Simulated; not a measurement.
# Tuning the hybrid under G0W0: BaTiO3 (Pm-3m), part 2 of 2

Aim: G0W0 for BaTiO3 (Pm-3m) as the exact-exchange fraction of the start is raised.

G0W0 on a series of starts, plane waves, PAW. Known limits of the many-body steps: not at the basis limit; no spin-orbit coupling; coarse k mesh.

So far. Step 5 (Start PBE with 20 % screened exact exchange): Against the run with 4×4×4 mesh, 268 empty bands, screening to 150 eV, PAW set soft_1 files on PBE with 15 % screened exact exchange, the gap moves by +0.05 eV, while the start moved by +0.29 eV.

## (6) Start PBE with 40 % screened exact exchange

This step: G0W0 on PBE, screened, (fraction 0.4, omega 0.2078 1/A), plane waves, PAW; PAW set soft_1.

The input, input.yaml:

```yaml
crystal:
  lattice:
    - [4.006, 0.0, 0.0]
    - [0.0, 4.006, 0.0]
    - [0.0, 0.0, 4.006]
  atoms:
    - { symbol: Ba, position: [0.5, 0.5, 0.5] }
    - { symbol: Ti, position: [0.0, 0.0, 0.0] }
    - { symbol: O, position: [0.5, 0.0, 0.0] }
    - { symbol: O, position: [0.0, 0.5, 0.0] }
    - { symbol: O, position: [0.0, 0.0, 0.5] }
kpoints:
  mp_grid: { grid: [4, 4, 4] }
hamiltonian:
  xc:
    exchange: pbe
    correlation: pbe
    exx: { coeff: 0.4, omega: 0.2078 }
  pseudopotentials: { kind: paw, paw: { folder: soft_1 } }
scf:
  occupations: { method: fixed }
gw:
  n_empty_bands: 268
  ecut_chi: 150.0
  qp_bands: [v2, c2]
  qp_kpoints: band_edges
  screening: { model: contour_deformation }
```

Command:

```console
> dft run input.yaml --threads 3 --pin off --max-ram 92160MiB --backend cuda --events-out ev --progress --plain --runs-dir out --devices 1 --max-vram 13GiB
```

Numbers of over 12 decimals in the logs are rounded to 6 here.

What it wrote:

```text
GPUs: using 1 of 1 available (devices: 1).
[...]
GPU FFT provider: cuFFT
GPU libraries: cuBLAS 13.8.2, cuFFT 12.4.0, cuSOLVER 12.3.4
Crystal: 5 atoms, lattice volume = 64.288 Å³
Basis set: ecut = 420 eV, 1237 PW (Γ)
Bands: 25, of which v1, the nominal top of the filled ones, is band 20 counted from 1 (19 counted from 0)
Symmetry: 48 space group operations
[...]
k-points: 10 of 64
[...]
1    21     12.7761   -11.7543    -5.9322   -17.8324  0.7894    12.9223    12.9220  root
     1    22     13.7408   -12.9134    -5.9485   -19.0324  0.7752    13.9117    13.9113  root
[...]
9    19      8.5540   -25.9740     4.0959   -22.6128  0.7775     9.2833     9.2887  root
     9    20      8.5540   -25.9740     4.0959   -22.6128  0.7775     9.2833     9.2887  root
     9    21     15.5530   -13.8711    -6.8367   -20.7444  0.7388    15.5897    15.5896  root
     9    22     15.5530   -13.8711    -6.8367   -20.7444  0.7388    15.5897    15.5896  root
[key lines of the parts left out:]
Free energy (F): -10166.153440 eV
Fermi energy:    8.553985 eV
```

Elapsed: 24 s, on 1 × NVIDIA H100 80GB HBM3 (shared by 6 runs) with 3 threads of AMD EPYC 7R13 (Zen 3), shared host; peak memory 1.4 GiB; 30 s of CPU time.

Numbers from this step:

```
bands summed                                 : 288
RPA ε∞ on this mesh (eigenvalues)            : 4.157, 4.157, 4.157
plane waves in the screening matrix          : 257
G0W0 gap on the mesh                         : 3.559 eV
k of the valence top                         : -0.5, -0.5, -0.5
k of the conduction bottom                   : 0, 0, 0
starting gap on the mesh                     : 4.145 eV
least direct G0W0 gap on the computed points : 3.692 eV
```

Against the run with 4×4×4 mesh, 268 empty bands, screening to 150 eV, PAW set soft_1 files on PBE with 20 % screened exact exchange, the gap moves by +0.19 eV, while the start moved by +1.26 eV.

## (7) Start PBE with 60 % screened exact exchange

This step: G0W0 on PBE, screened, (fraction 0.6, omega 0.2078 1/A), plane waves, PAW; PAW set soft_1.

input.yaml, as its differences from that of step 6:

```diff
@@ -17,3 +17,3 @@
     correlation: pbe
-    exx: { coeff: 0.4, omega: 0.2078 }
+    exx: { coeff: 0.6, omega: 0.2078 }
   pseudopotentials: { kind: paw, paw: { folder: soft_1 } }
```

What it wrote:

```text
GPUs: using 1 of 1 available (devices: 1).
[...]
GPU FFT provider: cuFFT
GPU libraries: cuBLAS 13.8.2, cuFFT 12.4.0, cuSOLVER 12.3.4
Crystal: 5 atoms, lattice volume = 64.288 Å³
Basis set: ecut = 420 eV, 1237 PW (Γ)
Bands: 25, of which v1, the nominal top of the filled ones, is band 20 counted from 1 (19 counted from 0)
Symmetry: 48 space group operations
[...]
k-points: 10 of 64
[...]
1    21     13.2692   -11.2817    -5.5522   -16.4234  0.8161    12.8599    12.8586  root
     1    22     14.2603   -12.3496    -5.5988   -17.5437  0.8040    13.8570    13.8556  root
[...]
9    19      7.6280   -26.0307     3.7933   -23.6352  0.8049     9.0118     9.0259  root
     9    20      7.6280   -26.0307     3.7933   -23.6352  0.8049     9.0118     9.0259  root
     9    21     16.2360   -13.4624    -6.3564   -19.1605  0.7717    15.5826    15.5777  root
     9    22     16.2360   -13.4624    -6.3564   -19.1605  0.7717    15.5826    15.5777  root
[key lines of the parts left out:]
Free energy (F): -10169.846233 eV
Fermi energy:    7.627981 eV
```

Run time: 23 s. Hardware: 1 × NVIDIA H100 80GB HBM3 (shared by 6 runs) with 3 threads; peak memory 1.5 GiB.

Numbers from this step:

| Quantity | Value |
| --- | --- |
| bands summed | 288 |
| RPA ε∞ on this mesh (eigenvalues) | 3.500, 3.500, 3.500 |
| plane waves in the screening matrix | 257 |
| G0W0 gap on the mesh | 3.764 eV |
| k of the valence top | -0.5, -0.5, -0.5 |
| k of the conduction bottom | 0, 0, 0 |
| starting gap on the mesh | 5.553 eV |
| least direct G0W0 gap on the computed points | 3.910 eV |

Against the run with 4×4×4 mesh, 268 empty bands, screening to 150 eV, PAW set soft_1 files on PBE with 40 % screened exact exchange, the gap moves by +0.21 eV, while the start moved by +1.41 eV.

## (8) The series

All with 4×4×4 mesh, 268 empty bands, screening to 150 eV, PAW set soft_1 files. The hybrids mix exact exchange into PBE, at short range alone; the row at zero is PBE. Times are wall times on 1 × NVIDIA H100 80GB HBM3 (shared by 6 runs) with 3 threads of AMD EPYC 7R13 (Zen 3), shared host, good to a factor of about two.

| exact-exchange fraction | starting gap (eV) | G0W0 gap (eV) | shift (eV) | mean RPA ε∞ | time |
| --- | --- | --- | --- | --- | --- |
| 0 | 1.79 | 3.16 | +1.36 | 7.00 | 8.5 s |
| 0.1 | 2.32 | 3.26 | +0.95 | 5.94 | 20 s |
| 0.15 | 2.60 | 3.32 | +0.72 | 5.53 | 30 s |
| 0.2 | 2.89 | 3.36 | +0.48 | 5.18 | 22 s |
| 0.4 | 4.14 | 3.56 | −0.59 | 4.16 | 24 s |
| 0.6 | 5.55 | 3.76 | −1.79 | 3.50 | 23 s |

The parts of the quasiparticle energy at the two band edges (eV; QP = start + Σx + Σc − Vxc):

| run | edge | start | Σx | Σc | Vxc | Z | QP |
| --- | --- | --- | --- | --- | --- | --- | --- |
| PBE | valence top | 10.24 | -25.85 | 4.77 | -20.77 | 0.71 | 9.93 |
| PBE | conduction bottom | 12.03 | -12.63 | -6.60 | -20.28 | 0.73 | 13.08 |
| PBE with 60 % screened exact exchange | valence top | 7.63 | -26.03 | 3.79 | -23.64 | 0.80 | 9.03 |
| PBE with 60 % screened exact exchange | conduction bottom | 13.18 | -11.15 | -5.48 | -16.24 | 0.82 | 12.79 |

For a hybrid start, Vxc holds its share of exact exchange.

## (9) Outcome

| Property | Result |
| --- | --- |
| PBE | start 1.79 eV, G0W0 3.16 eV |
| PBE with 10 % screened exact exchange | start 2.32 eV, G0W0 3.26 eV |
| PBE with 15 % screened exact exchange | start 2.60 eV, G0W0 3.32 eV |
| PBE with 20 % screened exact exchange | start 2.89 eV, G0W0 3.36 eV |
| PBE with 40 % screened exact exchange | start 4.14 eV, G0W0 3.56 eV |
| PBE with 60 % screened exact exchange | start 5.55 eV, G0W0 3.76 eV |
| known limits | not at the basis limit; no spin-orbit coupling; coarse k mesh |

From 0 to 0.6 the starting gap changes by +3.76 eV and the G0W0 gap by +0.61 eV, while the mean ε∞ goes from 7.00 to 3.50. The correction changes sign near 0.29, where start and G0W0 agree at about 3.45 eV. Against experiment, by G0W0@PBE: the gap of 3.16 eV lies −0.04 eV from the measured 3.2 eV (optical, 2024); the gap of 3.16 eV lies −0.12 eV from the measured 3.28 eV (optical, 2024). An exciton line or allowed optical edge lies below the quasiparticle gap by the binding energy; a forbidden edge can push the onset above it. The fundamental gap at the top of the series is 3.76 eV. These are gaps on a coarse mesh. The calculation has static nuclei and no excitons; a measured gap holds zero-point and thermal motion, which mostly lowers it. Bands and cutoff are finite, so the gap is not at the basis limit. The miss can reach some tenths of an eV and take either sign; the mesh is an error of its own. The 4×4×4 mesh is coarse for this cell (its supercell is 16 Å along the shortest edge). The RPA ε∞ on it, from the PBE start, is 7.00; such meshes misread the long-range screening, most where the gap is narrow. This is the ideal cubic cell; many perovskites, halides above all, are cubic only on average, and local tilts or off-centring can widen the gap. The many-body steps are scalar-relativistic: spin-orbit coupling is not in them.

[Paths, hosts, dates, memory and timing lines, banners, echoed tables and standing remarks are left out of the program output.]

[Logs are printed without paths, hosts, clocks, repeated set-up lines and the standing remarks that a program may print on its own settings, such as how far it seeks lower states.]

[Runs of the session that timed out or met a known fault of the program may be left out.]

[Cells called generated may have been cut or substituted from an entry of the Crystallography Open Database or the Materials Project.]

[Hosts, paths, dates, database ids (printed as entryN), source tags and the programs' standing remarks are cut or masked in the printed files.]
